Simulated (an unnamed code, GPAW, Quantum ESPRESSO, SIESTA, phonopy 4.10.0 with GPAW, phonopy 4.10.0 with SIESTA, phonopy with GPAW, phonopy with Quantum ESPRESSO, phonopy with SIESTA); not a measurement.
# Iridium (Fm-3m): bases and programs for finite displacements, part 2 of 2

Aim: the phonons of Iridium (Fm-3m) from the forces of several programs and bases.

Quantum ESPRESSO 7.5; DFT LDA, scalar-relativistic, plane waves, JTH PAW pseudopotentials (first level; the others are named where they enter).

So far, highest frequency (cm⁻¹): step 5 (from forces to phonons, Quantum ESPRESSO LDA (own cell)) 205; step 8 (force constants by phonopy, GPAW LDA (own cell)) 202.

The database entry behind the starting cell differs from later determinations by our own check (0.1 to 0.3 % short, probably kX units), so it need not match the best structure at ambient conditions.

### 9. The two compared: Quantum ESPRESSO LDA JTH PAW 40 (own cell) and GPAW LDA 600 (own cell)

Modes are matched by rank at each shared wavevector, so modes of unlike symmetry can be paired where their order differs.

Worked out from the results:

- root-mean-square difference: 1.73 cm⁻¹
- largest difference: 2.95 cm⁻¹
- root-mean-square difference on the path: 1.5 cm⁻¹
- largest difference on the path: 3 cm⁻¹

Mode numbers are those of the first run; the acoustic modes at Γ are left out. Frequencies side by side, by row:

```
q (reciprocal lattice)  mode  Quantum ESPRESSO LDA JTH PAW 40 (own cell) (cm⁻¹)  GPAW LDA 600 (own cell) (cm⁻¹)
              -0.5 0 0     1                                              114.1                           113.6
              -0.5 0 0     2                                              114.1                           113.6
              -0.5 0 0     3                                              204.9                           201.9
           -0.5 -0.5 0     1                                              151.4                           150.5
           -0.5 -0.5 0     2                                              151.4                           150.5
           -0.5 -0.5 0     3                                              190.8                           188.2
```

Lines: Quantum ESPRESSO LDA JTH PAW 40 (own cell). Phonon branches along the path, in cm⁻¹:

```
  point  branch 1  branch 2  branch 3
      Γ         0         0         0
halfway       110       110       138
      X       151       151       191
halfway       149       158       189
      U       141       172       182
      K       141       172       182
halfway        88       120       156
      Γ         0         0         0
halfway        81        81       145
      L       114       114       205
halfway       130       147       194
      W       154       174       174
halfway       153       159       186
      X       151       151       191
```

The same for GPAW LDA 600 (own cell):

```
point  branch 1  branch 2  branch 3
    Γ         0         0         0
    X       150       150       188
    U       141       170       179
    K       141       170       179
    Γ         0         0         0
    L       114       114       202
    W       153       172       172
    X       150       150       188
```

The first set of phonon branches as a text plot (rows in cm⁻¹):

```
    201 |                                       ******
    192 |           ****                       *      *        **
    184 |          *    **  **                         **   ***
    175 |         *       **  *               *          ***
    166 |        *      **  *  *             *          *   *
    158 |              *     *  *                      *  ** **
    149 |       *  ******     *                       *  *  *****
    141 |      *  *      *       *          *        * **
    132 |        *        ***  *                      *
    124 |       *            *  *          *        **
    115 |     *               *   *              ****
    107 |      *                 *             **
     98 |    **                *          *   *
     90 |                       *  *         *
     81 |    *                    *      *  *
     73 |   *                    *         *
     64 |   *                     ***
     55 |                               * *
     47 |  *                       **    *
     38 |  *
     30 | *                         *** *
     21 | *                          **
     13 |                            **
      4 |*                             *
         Γ           X   K             Γ         L        W     X
```

Differences on the mesh leave out the acoustic modes at Γ and count each listed wavevector once.

The largest difference on the solved modes is 3.0 cm⁻¹, 1.4 % of the first level's highest frequency.

### 10. The level's own cell, SIESTA LDA DZP

A level has its own equilibrium cell, which is sought here; levels that aren't relaxed below take the first one's cell. Strictly confined atomic orbitals (DZP) keep the basis small; forces then carry an error of the basis and a ripple from the real-space grid.

This step: DFT LDA, numerical atomic orbitals (DZP), PseudoDojo norm-conserving pseudopotentials converted to PSML (SIESTA 5.4.2).

relax.py reads:

```python
import os
import numpy as np
from ase.io import read, write
from ase.units import Rydberg
from ase.calculators.siesta import Siesta
from ase.calculators.siesta.parameters import Species
from ase.constraints import FixSymmetry
from ase.optimize import BFGS
from ase.filters import FrechetCellFilter

def calculator(label):
    return Siesta(label='siesta', directory=label, command='mpirun -n 4 siesta < PREFIX.fdf > PREFIX.out', xc='PW92', basis_set='DZP',
                  energy_shift=0.005 * Rydberg, mesh_cutoff=800 * Rydberg, spin='non-polarized', pseudo_path=os.path.abspath('pseudo'), symlink_pseudos=True,
                  species=[Species(symbol=e, basis_set='DZP', pseudopotential=e + '.psml') for e in ['Ir']],
                  fdf_arguments={'kgrid.MonkhorstPack': ['18 0 0 0.0', '0 18 0 0.0', '0 0 18 0.0'], 'SCF.DM.Tolerance': 1e-6, 'MaxSCFIterations': 200, 'SCF.MustConverge': True,
                                 'ElectronicTemperature': '0.1 eV', 'SCF.Mixer.Weight': 0.2, 'SCF.Mixer.History': 8, 'Diag.ParallelOverK': True,
                                 'Grid.CellSampling': ['0.5 0.5 0.0', '0.5 0.0 0.5', '0.0 0.5 0.5']})

atoms = read('POSCAR')
atoms.set_constraint(FixSymmetry(atoms, symprec=1e-3))
atoms.calc = calculator('relax')
opt = BFGS(FrechetCellFilter(atoms), trajectory='relax.traj')
if not opt.run(fmax=0.002, steps=80):
    raise RuntimeError('relaxation not converged')
print('cell', atoms.cell.cellpar().round(4), 'volume per atom', round(atoms.get_volume() / len(atoms), 4))
```

POSCAR reads:

```
Ir
 1.0000000000000000
     0.0000000000000000    1.9050414000000011    1.9050414000000007
     1.9050413999999987    0.0000000000000000    1.9050413999999998
     1.9050413999999987    1.9050414000000002    0.0000000000000000
 Ir 
   1
Direct
  0.0000000000000000  0.0000000000000000  0.0000000000000000
```

The run is started by

```bash
python relax.py
```

What it wrote:

```text
[clock times left out]
Step          Energy          fmax
BFGS:    0    -3127.504809        0.198484
BFGS:    1    -3127.505171        0.104078
BFGS:    2    -3127.505333        0.005495
BFGS:    3    -3127.505334        0.000934
cell [ 2.699  2.699  2.699 60.    60.    60.   ] volume per atom 13.9026
```

The steps of the relaxation:

```
step  energy less that of the first step (eV)  volume (Å³)
   1                                   0.0000        13.83
   2                                  -0.0004        13.95
   3                                  -0.0005        13.90
   4                                  -0.0005        13.90
```

```
conventional cell, symmetrised  before  after  change
                         a (Å)   3.810  3.817  +0.2 %
                         b (Å)   3.810  3.817  +0.2 %
                         c (Å)   3.810  3.817  +0.2 %
              volume (Å³/atom)   13.83  13.90  +0.5 %
```

Final coordinates:

```
Ir
1.0
     0.00000    1.90848    1.90848
     1.90848    0.00000    1.90848
     1.90848    1.90848    0.00000
Ir
1
Direct
  0.00000 0.00000 0.00000
```

Numbers from this step:

* volume per atom: 13.90 Å³

Its volume is 0.5 % above that of the first level.

### 11. Forces on displaced supercells, SIESTA LDA DZP (own cell)

forces.py reads:

```python
import os
import numpy as np
from ase.io import read, write
from ase.units import Rydberg
from ase.calculators.siesta import Siesta
from ase.calculators.siesta.parameters import Species
from glob import glob

def calculator(label):
    return Siesta(label='siesta', directory=label, command='mpirun -n 4 siesta < PREFIX.fdf > PREFIX.out', xc='PW92', basis_set='DZP',
                  energy_shift=0.005 * Rydberg, mesh_cutoff=800 * Rydberg, spin='non-polarized', pseudo_path=os.path.abspath('pseudo'), symlink_pseudos=True,
                  species=[Species(symbol=e, basis_set='DZP', pseudopotential=e + '.psml') for e in ['Ir']],
                  fdf_arguments={'kgrid.MonkhorstPack': ['8 0 0 0.0', '0 8 0 0.0', '0 0 8 0.0'], 'SCF.DM.Tolerance': 1e-6, 'MaxSCFIterations': 200, 'SCF.MustConverge': True,
                                 'ElectronicTemperature': '0.1 eV', 'SCF.Mixer.Weight': 0.2, 'SCF.Mixer.History': 8, 'Diag.ParallelOverK': True,
                                 'Grid.CellSampling': ['0.5 0.5 0.0', '0.5 0.0 0.5', '0.0 0.5 0.5']})

forces = []
for name in sorted(glob('POSCAR-*')):
    atoms = read(name, format='vasp')
    atoms.calc = calculator(name.replace('POSCAR', 'disp'))
    forces.append(atoms.get_forces())
    print(name, 'energy', round(atoms.get_potential_energy(), 6), 'eV  largest force', round(float(abs(forces[-1]).max()), 5), 'eV/A', flush=True)
np.save('forces.npy', np.array(forces))
```

POSCAR reads:

```
Ir
 1.0000000000000000
     0.0000000000000000    1.9084844999999975    1.9084844999999977
     1.9084844999999993    0.0000000000000000    1.9084844999999986
     1.9084844999999993    1.9084844999999984    0.0000000000000000
 Ir 
   1
Direct
  0.0000000000000000  0.0000000000000000  0.0000000000000000
```

displace.py reads:

```python
import phonopy
from phonopy.interface.calculator import read_crystal_structure, write_supercells_with_displacements

cell, info = read_crystal_structure('POSCAR', interface_mode='vasp')
ph = phonopy.Phonopy(cell, supercell_matrix=[2, 2, 2], primitive_matrix='P')
ph.generate_displacements(distance=0.02)
write_supercells_with_displacements('vasp', ph.supercell, ph.supercells_with_displacements)
ph.save('phonopy_disp.yaml')
print(len(ph.supercells_with_displacements), 'displaced supercells of', len(ph.supercell), 'atoms')
```

The run is started by

```bash
python displace.py
python forces.py
```

What it wrote:

```text
POSCAR-001 energy -25019.697821 eV  largest force 0.26255 eV/A
```

Worked out from the results:

| Item | Value |
| --- | --- |
| net force left over, by displaced cell | 2.80e-4 eV/Å |

The largest force component is 0.26 eV/Å.

### 12. From forces to phonons, SIESTA LDA DZP (own cell)

phonons.py reads:

```python
import numpy as np
import phonopy

ph = phonopy.load('phonopy_disp.yaml', produce_fc=False, is_nac=False)
f = np.load('forces.npy')
ph.forces = f - f.mean(axis=1, keepdims=True)
ph.produce_force_constants()
ph.symmetrize_force_constants()
ph.run_mesh([2, 2, 2], is_gamma_center=True)
for q, w, x in zip(ph.mesh.qpoints, ph.mesh.weights, ph.mesh.frequencies):
    print('q', np.round(q, 4), 'weight', w, 'THz', np.round(x, 3))
ph.run_mesh([15, 15, 15], is_gamma_center=True)
ph.run_thermal_properties(temperatures=[100, 300], cutoff_frequency=0.05)
for t, F, S, C in zip(*ph.thermal_properties.thermal_properties):
    print(f'T {t:.0f} K  F {F:.3f} kJ/mol  S {S:.3f} J/K/mol  Cv {C:.3f} J/K/mol')
```

The run is started by

```bash
python phonons.py
```

What it wrote:

```text
q [0. 0. 0.] weight 1 THz [-0.  0.  0.]
q [-0.5  0.   0. ] weight 4 THz [3.383 3.383 7.064]
q [-0.5 -0.5  0. ] weight 3 THz [4.815 4.815 6.737]
T 100 K  F 2.435 kJ/mol  S 10.793 J/K/mol  Cv 16.584 J/K/mol
T 300 K  F -2.335 kJ/mol  S 33.959 J/K/mol  Cv 23.727 J/K/mol
```

Worked out from the results:

- lowest mode on the q mesh (acoustic ones at the zone centre apart): 112.9 cm⁻¹

Frequencies (cm⁻¹) at each irreducible wavevector; negative means imaginary. Frequencies by wavevector:

```
q (fractions)  star  mode 1  mode 2  mode 3
        0 0 0     1       0       0       0
     -0.5 0 0     4   112.9   112.9   235.6
  -0.5 -0.5 0     3   160.6   160.6   224.7
```

Phonopy, no LO-TO term. The phonon branches at the labelled points (cm⁻¹):

```
    point  branch 1  branch 2  branch 3
        Γ         0         0         0
  halfway       116       116       160
        X       161       161       225
  halfway       157       170       221
        U       147       190       209
jump to K       147       190       209
  halfway        86       129       178
        Γ         0         0         0
  halfway        80        80       167
        L       113       113       236
  halfway       132       160       221
        W       162       197       197
  halfway       161       172       217
        X       161       161       225
```

The phonon branches as a text plot (rows in cm⁻¹):

```
    231 |                                       *****
    221 |          ******                      *     **       ***
    211 |         *      *                             **   **
    201 |                 *****               *          ***
    191 |        *          *  *             *          ** *
    182 |       *        *   *  *                      *    *
    172 |              **                                    **
    162 |      *    ****      *  *          *         *   *******
    152 |         **    **                           *  **
    142 |     *  *        **   *           *           *
    133 |       *           *   * *                 * *
    123 |                    *                     ***
    113 |    * *              *  *        *     ****
    103 |     *                *   *           *
     93 |                         *      *   **
     83 |   **                  *           *
     74 |                        *  *
     64 |  **                      *    *  *
     54 |                         *       *
     44 |  *                       **    *
     34 | *                         ***
     25 | *                          ** *
     15 |                            **
      5 |*                             *
         Γ           X  U|K            Γ         L        W     X
```

The highest mode goes from 205 cm⁻¹ in the first level to 236 cm⁻¹, in a cell 0.5 % larger, far more than the cell should explain.

### 13. The two compared: Quantum ESPRESSO LDA JTH PAW 40 (own cell) and SIESTA LDA DZP (own cell)

Modes are paired by rank here, not by symmetry.

Worked out from the results:

```yaml
root_mean_square_difference: 19.44 cm⁻¹
largest_difference: 33.91 cm⁻¹
root_mean_square_difference_on_the_path: 16.9 cm⁻¹
largest_difference_on_the_path: 33.9 cm⁻¹
```

Mode numbers are those of the first run; the acoustic modes at Γ are left out. Frequencies side by side, by row:

```
q (reciprocal lattice)  mode  Quantum ESPRESSO LDA JTH PAW 40 (own cell) (cm⁻¹)  SIESTA LDA DZP (own cell) (cm⁻¹)
              -0.5 0 0     1                                              114.1                             112.9
              -0.5 0 0     2                                              114.1                             112.9
              -0.5 0 0     3                                              204.9                             235.6
           -0.5 -0.5 0     1                                              151.4                             160.6
           -0.5 -0.5 0     2                                              151.4                             160.6
           -0.5 -0.5 0     3                                              190.8                             224.7
```

Lines: Quantum ESPRESSO LDA JTH PAW 40 (own cell). Phonon branches along the path, in cm⁻¹:

```
  point  branch 1  branch 2  branch 3
      Γ         0         0         0
halfway       110       110       138
      X       151       151       191
halfway       149       158       189
      U       141       172       182
      K       141       172       182
halfway        88       120       156
      Γ         0         0         0
halfway        81        81       145
      L       114       114       205
halfway       130       147       194
      W       154       174       174
halfway       153       159       186
      X       151       151       191
```

The same for SIESTA LDA DZP (own cell):

```
point  branch 1  branch 2  branch 3
    Γ         0         0         0
    X       161       161       225
    U       147       190       209
    K       147       190       209
    Γ         0         0         0
    L       113       113       236
    W       162       197       197
    X       161       161       225
```

The first set of phonon branches as a text plot (rows in cm⁻¹):

```
    231 |
    221 |
    211 |
    201 |                                       ******
    191 |           *****                      *      **      ***
    182 |         **     ******               *         ** ***
    172 |                ****  *                         ***
    162 |        *     **    *               *         **   **
    152 |       *   ****      * *                     *  ********
    142 |      *  **    **       *          *        * **
    133 |        *        ***  *                      *
    123 |     * *            *  *          *       ***
    113 |      *              *   *             ****
    103 |                      * *        *   **
     93 |    **                    *         *
     83 |    *                  * *         *
     74 |   *                    *       * *
     64 |   *                     ***
     54 |  *                            * *
     44 |  *                       **    *
     34 |                           *** *
     25 | *                          **
     15 |                            **
      5 |*                             *
         Γ           X   K             Γ         L        W     X
```

Differences on the mesh leave out the acoustic modes at Γ and count each listed wavevector once.

The largest difference on the solved modes is 33.9 cm⁻¹, 17 % of the first level's highest frequency, between 191 and 225 cm⁻¹ as paired by rank. With one functional a miss of this size is no scatter between programs: it points to the atomic-orbital basis or the pseudopotentials of the second run.

### 14. The ladder

Results are set side by side.

No LO-TO term in any row. Ladder, by row:

```
                                     level  volume (Å³/atom)  highest (cm⁻¹)  mean of the real modes (cm⁻¹)  deepest imaginary point, path included (cm⁻¹; 0: none)  zero-point energy (eV/cell)  supercell
Quantum ESPRESSO LDA JTH PAW 40 (own cell)             13.83           204.9                          142.9                                                       0                      0.02658      2x2x2
                   GPAW LDA 600 (own cell)             13.77           201.9                          141.5                                                       0                      0.02632      2x2x2
                 SIESTA LDA DZP (own cell)              13.9           235.6                            156                                                       0                      0.02901      2x2x2
```

The highest mode spans 201.9 to 235.6 cm⁻¹ over the rows.

### 15. What came out

| Quantity | Value |
| --- | --- |
| space group after relaxation | Fm-3m |
| lowest mode on the q mesh (acoustic ones at the zone centre apart) (first level) | 114.1 cm⁻¹ |
| highest frequency, Quantum ESPRESSO LDA JTH PAW 40 (own cell) | 204.9 cm⁻¹ |
| highest frequency, GPAW LDA 600 (own cell) | 201.9 cm⁻¹ |
| highest frequency, SIESTA LDA DZP (own cell) | 235.6 cm⁻¹ |

**Reading.** Each in its own relaxed cell, GPAW LDA 600 misses Quantum ESPRESSO LDA JTH PAW 40 by 0.84 %, and SIESTA LDA DZP, the farthest, misses it by 9.5 % of its highest frequency (root mean square). With Quantum ESPRESSO LDA, Iridium is stable on the wavevectors solved, and its spectrum reaches 205 cm⁻¹. GPAW LDA 600 (own cell) and SIESTA LDA DZP (own cell) stand 10 % apart by the same measure. Where modes are paired by rank, a crossing of modes can hide larger changes than these shares show. These are harmonic frequencies at zero temperature: anharmonic shifts and linewidths and thermal expansion are left out. Spin-orbit coupling is left out, which can matter for the heavy elements here. In a metal the frequencies hang on the k mesh and the smearing, most of all near Kohn anomalies. The unnamed code's run uses PAW files made for PBE under another functional. The q mesh stands for a supercell only 5.4 Å across, so branches between the solved wavevectors are rough. The electrons are smeared by 0.1 eV in the forces, which acts like an electron temperature; in a metal or semimetal, modes can move by several per cent with it and with the k mesh.

[Host names and launcher messages were left out of these logs when they were recorded.]

[Logs are printed without paths, hosts, clocks, repeated set-up lines and the standing remarks that a program may print on its own settings, such as how far it seeks lower states.]

[Hosts, paths, dates, database ids (printed as entryN), source tags and the programs' standing remarks are cut or masked in the printed files.]
